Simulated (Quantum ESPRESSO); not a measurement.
**Near-edge structure at the O K edge of LiLuO2 (R-3m)**

Aim: the near-edge shape at the O K edge of LiLuO2 (R-3m), and what the core hole does to it.

Calculated with Quantum ESPRESSO 7.5; X-ray absorption near-edge structure, plane-wave PAW LDA, one-electron final states by a Lanczos continued fraction, without spin-orbit coupling.

This is a report of a sequence of runs, with most program output left out.

## (1) Set-up

Symmetry: R-3m, No. 166, trigonal system. The conventional cell has a = 3.274 Å, b = 3.274 Å, c = 15.098 Å, α = 90.00°, β = 90.00°, γ = 120.00°. Nearest to Lu lie 6 O at 2.22 Å. Nearest to O lie 3 Lu at 2.22 Å and 3 Li at 2.32 Å. Nearest to Li lie 6 O at 2.32 Å. Farther neighbours and most contacts between anions are not listed.

## (2) Ground state of the crystal

The ground state comes first: it tells whether the system has a gap, which decides how the excited electron is treated.

The PAW data sets are made with ld1.x, with reconstruction data.

Input file scf.in:

```
&control
   calculation='scf', prefix='x', pseudo_dir='../pp', outdir='tmp', tprnfor=.true.
/
&system
   ibrav=0, nat=4, ntyp=4, nbnd=17
   ecutwfc=50, ecutrho=380
   occupations='smearing', smearing='mv', degauss=0.015
/
&electrons
   conv_thr=4.0e-08, electron_maxstep=120
   mixing_beta=0.5
/
ATOMIC_SPECIES
Lu 1.0 Lu.lda-spdn-kjpaw.UPF
O3 1.0 O.lda-n-kjpaw.UPF
O 1.0 O.lda-n-kjpaw.UPF
Li 1.0 Li.lda-sl-kjpaw.UPF
CELL_PARAMETERS angstrom
  1.63691783 0.94507495 5.03252647
  -1.63691783 0.94507495 5.03252647
  0.00000000 -1.89014990 5.03252647
ATOMIC_POSITIONS crystal
Lu   0.50000000 0.50000000 0.50000000
O3   0.75611300 0.75611300 0.75611300
O    0.24388700 0.24388700 0.24388700
Li   0.00000000 0.00000000 0.00000000
K_POINTS automatic
10 10 10 0 0 0
```

Launch:

```
OMP_NUM_THREADS=1 mpirun --oversubscribe --bind-to none -np 4 pw.x -nk 4 -in scf.in > scf.out
```

Wall time 51 s (4 MPI ranks of AMD EPYC 9R45, shared host); peak memory 0.12 GiB.

Absorbing atoms carry a label of their own (element plus a letter or digit), as the spectrum program needs them as separate species.

The mesh shows a gap of 4.70 eV, so the hole is first treated in a charged cell, without the excited electron.

## (3) Spectrum without a core hole, O atom 2

This cheap baseline ignores the attraction of the hole: it shows the absorber's empty states as they are in the ground state.

The absorber has 3 Lu at 2.22 Å and 3 Li at 2.32 Å (distorted octahedral, site symmetry 3m).

Input file xspectra.in:

```
&input_xspectra
   calculation='xanes_dipole', edge='K'
   prefix='x', outdir='tmp', xiabs=2, xe0=8.9521
   xonly_plot=.false., x_save_file='xanes.sav'
   xniter=3000, xcheck_conv=20, xerror=0.005
   xcoordcrys=.false., xepsilon(1)=1, xepsilon(2)=0, xepsilon(3)=0
/
&plot
   xnepoint=413, xemin=-10, xemax=45, terminator=.true., cut_occ_states=.true.
   xgamma=0.4
/
&pseudos
   filecore='../O.wfc'
/
&cut_occ
   cut_desmooth=0.1, cut_stepl=0.05, cut_stepu=0.05, cut_ierror=1e-5
/
8 8 8 0 0 0
```

Launch:

```
OMP_NUM_THREADS=1 mpirun --oversubscribe --bind-to none -np 4 xspectra.x -nk 4 -in xspectra.in > xspectra.out
```

Elapsed: 70 s, on 4 MPI ranks; peak memory 0.11 GiB; 4.6 min of CPU time.

The O K spectrum, O atom 2, no core hole (energy from the lowest empty level; intensity scaled to a mean of 1 over the first 20 eV; the points at xe0, where the cut of filled states can leave a spike, are interpolated; polarised curves are means over the symmetry-equivalent atoms):

```
E (eV)  isotropic  ε ⊥ c  ε ∥ c
  -2.0       0.07   0.06   0.08
  -1.5       0.08   0.08   0.10
  -1.0       0.12   0.10   0.14
  -0.5       0.18   0.15   0.23
   0.0       0.35   0.27   0.50
   0.5       0.72   0.56   1.04
   1.0       1.02   0.89   1.27
   1.5       1.14   1.11   1.21
   2.0       1.32   1.27   1.42
   2.5       1.70   1.66   1.79
   3.0       1.96   1.93   2.01
   3.5       1.58   1.58   1.58
   4.0       1.18   1.22   1.10
   4.5       1.00   1.06   0.90
   5.0       0.87   0.93   0.75
   5.5       0.89   0.98   0.71
   6.0       1.22   1.39   0.89
   6.5       1.65   1.81   1.33
   7.0       2.03   2.12   1.85
   7.5       2.20   2.29   2.00
   8.0       1.96   2.03   1.84
   8.5       2.33   2.35   2.28
   9.0       2.21   2.21   2.23
   9.5       1.97   2.00   1.89
  10.0       1.35   1.35   1.35
  10.5       0.92   0.85   1.06
  11.0       0.79   0.66   1.07
  11.5       0.68   0.50   1.04
  12.0       0.53   0.41   0.76
  12.5       0.43   0.37   0.55
  13.0       0.41   0.38   0.49
  13.5       0.40   0.39   0.42
  14.0       0.49   0.53   0.41
  14.5       0.46   0.52   0.34
  15.0       0.43   0.49   0.30
  15.5       0.39   0.41   0.36
  16.0       0.43   0.41   0.48
  16.5       0.40   0.37   0.45
  17.0       0.34   0.34   0.35
  17.5       0.35   0.38   0.30
  18.0       0.42   0.48   0.31
  18.5       0.44   0.51   0.30
  19.0       0.46   0.53   0.33
  19.5       0.48   0.54   0.38
  20.0       0.52   0.55   0.46
  20.5       0.60   0.60   0.59
  21.0       0.74   0.73   0.77
  21.5       0.79   0.79   0.81
  22.0       0.81   0.81   0.81
  22.5       0.73   0.74   0.71
  23.0       0.69   0.68   0.73
  23.5       0.76   0.70   0.90
  24.0       0.84   0.82   0.88
  24.5       0.90   0.94   0.81
  25.0       0.99   1.11   0.75
  25.5       1.41   1.71   0.79
  26.0       1.72   2.04   1.08
  26.5       1.33   1.34   1.33
  27.0       1.04   0.96   1.20
  27.5       0.85   0.73   1.09
  28.0       0.90   0.68   1.34
  28.5       0.78   0.67   1.01
  29.0       0.65   0.60   0.74
  29.5       0.57   0.53   0.64
  30.0       0.60   0.53   0.73
  30.5       0.56   0.47   0.74
  31.0       0.46   0.41   0.56
  31.5       0.39   0.36   0.43
  32.0       0.38   0.36   0.43
```

Main maxima below 24 eV (height): 3.0 eV (1.96), 7.4 eV (2.23), 8.6 eV (2.37), 14.1 eV (0.50) and 22.0 eV (0.81). A K edge sees empty p states on the absorber.

## (4) Another broadening

The final state's lifetime shortens with energy, so measured features broaden above the edge; the saved Lanczos coefficients are redrawn with a width that grows.

Input file xspectra_plot.in:

```
&input_xspectra
   calculation='xanes_dipole', edge='K'
   prefix='x', outdir='tmp', xiabs=2, xe0=8.9521
   xonly_plot=.true., x_save_file='xanes.sav'
   xniter=3000, xcheck_conv=20, xerror=0.005
   xcoordcrys=.false., xepsilon(1)=1, xepsilon(2)=0, xepsilon(3)=0
/
&plot
   xnepoint=413, xemin=-10, xemax=45, terminator=.true., cut_occ_states=.true.
   gamma_mode='variable', gamma_energy(1)=4, gamma_energy(2)=25, gamma_value(1)=0.3, gamma_value(2)=2.5
/
&pseudos
   filecore='../O.wfc'
/
&cut_occ
   cut_desmooth=0.1, cut_stepl=0.05, cut_stepu=0.05, cut_ierror=1e-5
/
8 8 8 0 0 0
```

Launch:

```
OMP_NUM_THREADS=1 xspectra.x -in xspectra_plot.in > xspectra_plot.out
```

It took 8.2 s on 1 MPI rank; peak memory 0.07 GiB.

With a Lorentzian half width 0.3 eV up to 4 eV, rising linearly to 2.5 eV at 25 eV (counted from xe0, 2.3 eV below the zero used here), the maxima are 2.9 eV (1.89) and 8.3 eV (1.83).

## (5) Supercell without a hole, the energy reference

The photon energy needs a difference of total energies, so the cell and mesh of the coming hole run are first run without a hole.

Input file scf.in:

```
&control
   calculation='scf', prefix='x', pseudo_dir='../pp', outdir='tmp', tprnfor=.true.
/
&system
   ibrav=0, nat=16, ntyp=3, nbnd=56
   ecutwfc=50, ecutrho=380
   occupations='fixed'
/
&electrons
   conv_thr=1.6e-07, electron_maxstep=120
   mixing_beta=0.5
/
ATOMIC_SPECIES
Lu 1.0 Lu.lda-spdn-kjpaw.UPF
O 1.0 O.lda-n-kjpaw.UPF
Li 1.0 Li.lda-sl-kjpaw.UPF
CELL_PARAMETERS angstrom
  0.00000000 3.78029980 5.03252647
  -3.27383566 1.89014990 -5.03252647
  -3.27383566 -1.89014990 5.03252647
ATOMIC_POSITIONS crystal
Lu   0.50000000 0.50000000 0.50000000
Lu   0.00000000 0.50000000 0.00000000
Lu   0.50000000 0.00000000 0.00000000
Lu   0.00000000 0.00000000 0.50000000
O    0.75611300 0.24388700 0.75611300
O    0.25611300 0.24388700 0.25611300
O    0.75611300 0.74388700 0.25611300
O    0.25611300 0.74388700 0.75611300
O    0.24388700 0.75611300 0.24388700
O    0.74388700 0.75611300 0.74388700
O    0.24388700 0.25611300 0.74388700
O    0.74388700 0.25611300 0.24388700
Li   0.00000000 0.00000000 0.00000000
Li   0.50000000 0.00000000 0.50000000
Li   0.00000000 0.50000000 0.50000000
Li   0.50000000 0.50000000 0.00000000
K_POINTS automatic
4 4 4 0 0 0
```

Launch:

```
OMP_NUM_THREADS=1 mpirun --oversubscribe --bind-to none -np 4 pw.x -nk 4 -in scf.in > scf.out
```

Elapsed: 77 s, on 4 MPI ranks; peak memory 0.32 GiB.

Reference energy: -1601341.664 eV with the cores included.

## (6) The atom with a core hole

The frozen core must hold the hole, so the absorber gets a data set of its own.

Input file O.lda-n-kjpaw-1sch.ld1.in:

```
&input
   title='O', zed=8., rel=1, iswitch=3, dft='PZ',
   config='1s1 2s2 2p5'
/
&inputp
   file_pseudopw='O.lda-n-kjpaw-1sch.UPF', author='',
   lpaw=.true.,
   pseudotype=3,
   lloc=-1,
   rcloc=1.1,
   which_augfun='PSQ',
   rmatch_augfun_nc=.true.,
   nlcc=.true.,
   new_core_ps=.true.,
   rcore=0.7,
   tm=.true.,
   zval=7,
   lgipaw_reconstruction=.true., use_paw_as_gipaw=.true.
/
4
2S  1  0  2.00  0.00  1.00  1.30  0.0
2S  1  0  0.00  1.00  1.00  1.30  0.0
2P  2  1  5.00  0.00  0.90  1.35  0.0
2P  2  1  0.00  0.05  0.90  1.35  0.0
```

Launch:

```
ld1.x < O.lda-n-kjpaw-1sch.ld1.in > O.lda-n-kjpaw-1sch.ld1.out
```

The job ended after 0.72 s (1 MPI rank; peak memory 0.12 GiB).

Removing the core electron and adding it to the valence shell costs the free atom 530.6 eV.

## (7) Supercell with FCH, O atom 2

The holes are 6.3 Å apart. The excited electron is left out and a uniform background balances the charge.

Edit scf.in of step 5 so:

```diff
@@ -4,5 +4,6 @@
 &system
-   ibrav=0, nat=16, ntyp=3, nbnd=56
+   ibrav=0, nat=16, ntyp=4, nbnd=56
    ecutwfc=50, ecutrho=380
    occupations='fixed'
+   tot_charge=1
 /
@@ -14,2 +15,3 @@
 Lu 1.0 Lu.lda-spdn-kjpaw.UPF
+O0 1.0 O.lda-n-kjpaw-1sch.UPF
 O 1.0 O.lda-n-kjpaw.UPF
@@ -25,3 +27,3 @@
 Lu   0.00000000 0.00000000 0.50000000
-O    0.75611300 0.24388700 0.75611300
+O0   0.75611300 0.24388700 0.75611300
 O    0.25611300 0.24388700 0.25611300
```

Launch:

```
OMP_NUM_THREADS=1 mpirun --oversubscribe --bind-to none -np 4 pw.x -nk 4 -in scf.in > scf.out
```

Wall time 89 s (4 MPI ranks); peak memory 0.32 GiB.

Energy with the hole: -1600817.141 eV, cores included.

## (8) Spectrum with FCH, O atom 2

The Lanczos recursion gives the spectrum without computing empty bands; each polarisation needs a run of its own on the full k mesh. xe0 is set between filled and empty states, and states below it are cut. The file of filecore holds the core orbital, taken from the hole-free data set.

Edit xspectra.in of step 3 so:

```diff
@@ -2,3 +2,3 @@
    calculation='xanes_dipole', edge='K'
-   prefix='x', outdir='tmp', xiabs=2, xe0=8.9521
+   prefix='x', outdir='tmp', xiabs=2, xe0=8.9369
    xonly_plot=.false., x_save_file='xanes.sav'
@@ -17,2 +17,2 @@
 /
-8 8 8 0 0 0
+4 4 4 0 0 0
```

xspectra_1.in, as its differences from xspectra.in of step 8:

```diff
@@ -5,3 +5,3 @@
    xniter=3000, xcheck_conv=20, xerror=0.005
-   xcoordcrys=.false., xepsilon(1)=1, xepsilon(2)=0, xepsilon(3)=0
+   xcoordcrys=.false., xepsilon(1)=0, xepsilon(2)=0, xepsilon(3)=1
 /
```

Launch:

```
OMP_NUM_THREADS=1 mpirun --oversubscribe --bind-to none -np 4 xspectra.x -nk 4 -in xspectra.in > xspectra.out
```

Wall time 71 s (4 MPI ranks); peak memory 0.23 GiB; 4.7 min of CPU time.

The O K spectrum, O atom 2, full core hole (charged cell) (energy from the lowest empty level; intensity scaled to a mean of 1 over the first 20 eV; the points at xe0, where the cut of filled states can leave a spike, are interpolated; polarised curves are means over the symmetry-equivalent atoms):

```
E (eV)  isotropic  ε ⊥ c  ε ∥ c
  -2.0       0.09   0.08   0.10
  -1.5       0.12   0.11   0.13
  -1.0       0.17   0.15   0.20
  -0.5       0.28   0.24   0.36
   0.0       0.59   0.46   0.85
   0.5       1.29   1.08   1.72
   1.0       1.61   1.50   1.85
   1.5       1.65   1.72   1.50
   2.0       1.78   1.89   1.55
   2.5       2.17   2.36   1.80
   3.0       2.01   2.10   1.83
   3.5       1.35   1.41   1.24
   4.0       1.04   1.03   1.07
   4.5       0.98   0.99   0.98
   5.0       1.06   1.11   0.97
   5.5       1.39   1.52   1.12
   6.0       2.04   2.36   1.40
   6.5       2.27   2.47   1.87
   7.0       2.35   2.22   2.61
   7.5       1.79   1.79   1.78
   8.0       1.37   1.42   1.27
   8.5       1.44   1.40   1.53
   9.0       1.23   1.14   1.41
   9.5       1.10   1.05   1.20
  10.0       0.80   0.79   0.82
  10.5       0.60   0.55   0.70
  11.0       0.49   0.39   0.69
  11.5       0.47   0.34   0.72
  12.0       0.39   0.32   0.54
  12.5       0.34   0.31   0.40
  13.0       0.33   0.33   0.34
  13.5       0.35   0.35   0.35
  14.0       0.41   0.44   0.34
  14.5       0.42   0.48   0.32
  15.0       0.40   0.46   0.30
  15.5       0.39   0.41   0.34
  16.0       0.42   0.42   0.42
  16.5       0.45   0.43   0.49
  17.0       0.40   0.39   0.43
  17.5       0.40   0.43   0.35
  18.0       0.47   0.53   0.35
  18.5       0.60   0.71   0.39
  19.0       0.64   0.73   0.46
  19.5       0.64   0.71   0.50
  20.0       0.72   0.77   0.63
  20.5       0.84   0.87   0.79
  21.0       1.04   1.05   1.03
  21.5       1.09   1.06   1.15
  22.0       1.02   1.02   1.03
  22.5       0.97   0.94   1.04
  23.0       1.05   0.99   1.16
  23.5       1.17   1.10   1.32
  24.0       1.23   1.21   1.26
  24.5       1.21   1.32   0.98
  25.0       1.40   1.61   0.99
  25.5       1.69   2.00   1.07
  26.0       1.41   1.51   1.19
  26.5       1.02   0.87   1.32
  27.0       0.80   0.63   1.12
  27.5       0.71   0.57   0.98
  28.0       0.73   0.54   1.10
  28.5       0.66   0.54   0.91
  29.0       0.52   0.47   0.62
  29.5       0.50   0.47   0.55
  30.0       0.52   0.47   0.62
  30.5       0.49   0.42   0.62
  31.0       0.42   0.38   0.51
  31.5       0.39   0.38   0.42
  32.0       0.39   0.40   0.38
```

Main maxima below 24 eV (height): 0.9 eV (1.62), 2.6 eV (2.22), 6.9 eV (2.38), 8.5 eV (1.44), 16.4 eV (0.46) and 21.4 eV (1.10). 

The hole costs E(hole) − E(ground) = 524.52 eV, and the lowest empty level of the hole cell lies at 11.15 eV, which puts the zero at 535.68 eV. One term is added: -8.83 eV, since the hole is spin-paired here and a spin-polarised one costs that much less in the free atom (computed apart). The photon energy is then 526.85 eV. The functional and the charged cell's background leave an error in such absolute values: in the free atom LDA prices this hole 4.1 eV below PBE (computed apart), and PBE is itself good to a few eV.

## (9) Another broadening

Edit xspectra_plot.in of step 4 so:

```diff
@@ -2,3 +2,3 @@
    calculation='xanes_dipole', edge='K'
-   prefix='x', outdir='tmp', xiabs=2, xe0=8.9521
+   prefix='x', outdir='tmp', xiabs=2, xe0=8.9369
    xonly_plot=.true., x_save_file='xanes.sav'
@@ -17,2 +17,2 @@
 /
-8 8 8 0 0 0
+4 4 4 0 0 0
```

Launch:

```
OMP_NUM_THREADS=1 xspectra.x -in xspectra_plot.in > xspectra_plot.out
```

Run time: 2.2 s. Hardware: 1 MPI rank; peak memory 0.05 GiB.

With a Lorentzian half width 0.3 eV up to 4 eV, rising linearly to 2.5 eV at 25 eV (counted from xe0, 2.2 eV below the zero used here), the maxima are 0.9 eV (1.72), 2.6 eV (2.19) and 6.6 eV (1.88).

## (10) Supercell without a hole, the energy reference

The cell and mesh change for the next run, so it gets a reference energy of its own.

Input file scf.in:

```
&control
   calculation='scf', prefix='x', pseudo_dir='../pp', outdir='tmp', tprnfor=.true.
/
&system
   ibrav=0, nat=8, ntyp=3, nbnd=30
   ecutwfc=50, ecutrho=380
   occupations='fixed'
/
&electrons
   conv_thr=8.0e-08, electron_maxstep=120
   mixing_beta=0.5
/
ATOMIC_SPECIES
Lu 1.0 Lu.lda-spdn-kjpaw.UPF
O 1.0 O.lda-n-kjpaw.UPF
Li 1.0 Li.lda-sl-kjpaw.UPF
CELL_PARAMETERS angstrom
  -1.63691783 2.83522485 0.00000000
  1.63691783 2.83522485 0.00000000
  0.00000000 -1.89014990 -10.06505295
ATOMIC_POSITIONS crystal
Lu   0.75000000 0.75000000 0.25000000
Lu   0.25000000 0.25000000 0.75000000
O    0.62194350 0.62194350 0.86583050
O    0.12194350 0.12194350 0.36583050
O    0.87805650 0.87805650 0.63416950
O    0.37805650 0.37805650 0.13416950
Li   0.00000000 0.00000000 0.00000000
Li   0.50000000 0.50000000 0.50000000
K_POINTS automatic
6 6 6 0 0 0
```

Launch:

```
OMP_NUM_THREADS=1 mpirun --oversubscribe --bind-to none -np 4 pw.x -nk 4 -in scf.in > scf.out
```

Elapsed: 22 s, on 4 MPI ranks; peak memory 0.16 GiB.

The run ended with an error.

The program stopped, so this step gives no result.

## (11) Supercell with FCH, O atom 2

A smaller cell brings the holes closer; here they are 3.3 Å apart.

Changed against the first core-hole run: supercell atoms from 16 to 8.

Edit scf.in of step 10 so:

```diff
@@ -4,5 +4,6 @@
 &system
-   ibrav=0, nat=8, ntyp=3, nbnd=30
+   ibrav=0, nat=8, ntyp=4, nbnd=30
    ecutwfc=50, ecutrho=380
    occupations='fixed'
+   tot_charge=1
 /
@@ -14,2 +15,3 @@
 Lu 1.0 Lu.lda-spdn-kjpaw.UPF
+O0 1.0 O.lda-n-kjpaw-1sch.UPF
 O 1.0 O.lda-n-kjpaw.UPF
@@ -23,3 +25,3 @@
 Lu   0.25000000 0.25000000 0.75000000
-O    0.62194350 0.62194350 0.86583050
+O0   0.62194350 0.62194350 0.86583050
 O    0.12194350 0.12194350 0.36583050
```

Run time: 38 s. Hardware: 4 MPI ranks; peak memory 0.18 GiB; 2.5 min of CPU time.

## (12) Spectrum with FCH, O atom 2

Changed against the first core-hole run: supercell atoms from 16 to 8.

Edit xspectra.in of step 8 so:

```diff
@@ -2,3 +2,3 @@
    calculation='xanes_dipole', edge='K'
-   prefix='x', outdir='tmp', xiabs=2, xe0=8.9369
+   prefix='x', outdir='tmp', xiabs=2, xe0=8.7791
    xonly_plot=.false., x_save_file='xanes.sav'
@@ -17,2 +17,2 @@
 /
-4 4 4 0 0 0
+8 8 8 0 0 0
```

Launch:

```
OMP_NUM_THREADS=1 mpirun --oversubscribe --bind-to none -np 4 xspectra.x -nk 4 -in xspectra.in > xspectra.out
```

The job ended after 2 min (4 MPI ranks; peak memory 0.14 GiB; 8 min of CPU time).

These settings depart from the first run's and aren't meant as converged.

The scaled spectrum changes by 20 % r.m.s. The highest intensity below 16 eV goes from 6.9 eV (2.38) to 6.4 eV (2.78).

```
E (eV)  first run  this run
  -2.0       0.09      0.10
  -0.5       0.28      0.45
   1.0       1.61      1.34
   2.5       2.17      2.09
   4.0       1.04      0.78
   5.5       1.39      1.46
   7.0       2.35      2.02
   8.5       1.44      1.39
  10.0       0.80      1.15
  11.5       0.47      0.72
  13.0       0.33      0.43
  14.5       0.42      0.39
  16.0       0.42      0.32
  17.5       0.40      0.42
  19.0       0.64      0.53
  20.5       0.84      0.72
  22.0       1.02      1.13
  23.5       1.17      1.34
  25.0       1.40      1.60
  26.5       1.02      0.95
  28.0       0.73      0.61
  29.5       0.50      0.53
  31.0       0.42      0.50
```

(Continued in part 2 of 2.)

[Logs are printed without paths, hosts, clocks, repeated set-up lines and the standing remarks that a program may print on its own settings, such as how far it seeks lower states.]

[Hosts, paths, dates, database ids (printed as entryN), source tags and the programs' standing remarks are cut or masked in the printed files.]

[Lists of maxima count a maximum above −3 eV only where it reaches 4 % of the highest in the window and stands out from its surroundings by 2 % of it (1.5 % where it reaches 55 %); shoulders and weaker maxima are passed over, and of the rest the first, up to two pre-edge ones and the few strongest are named.]
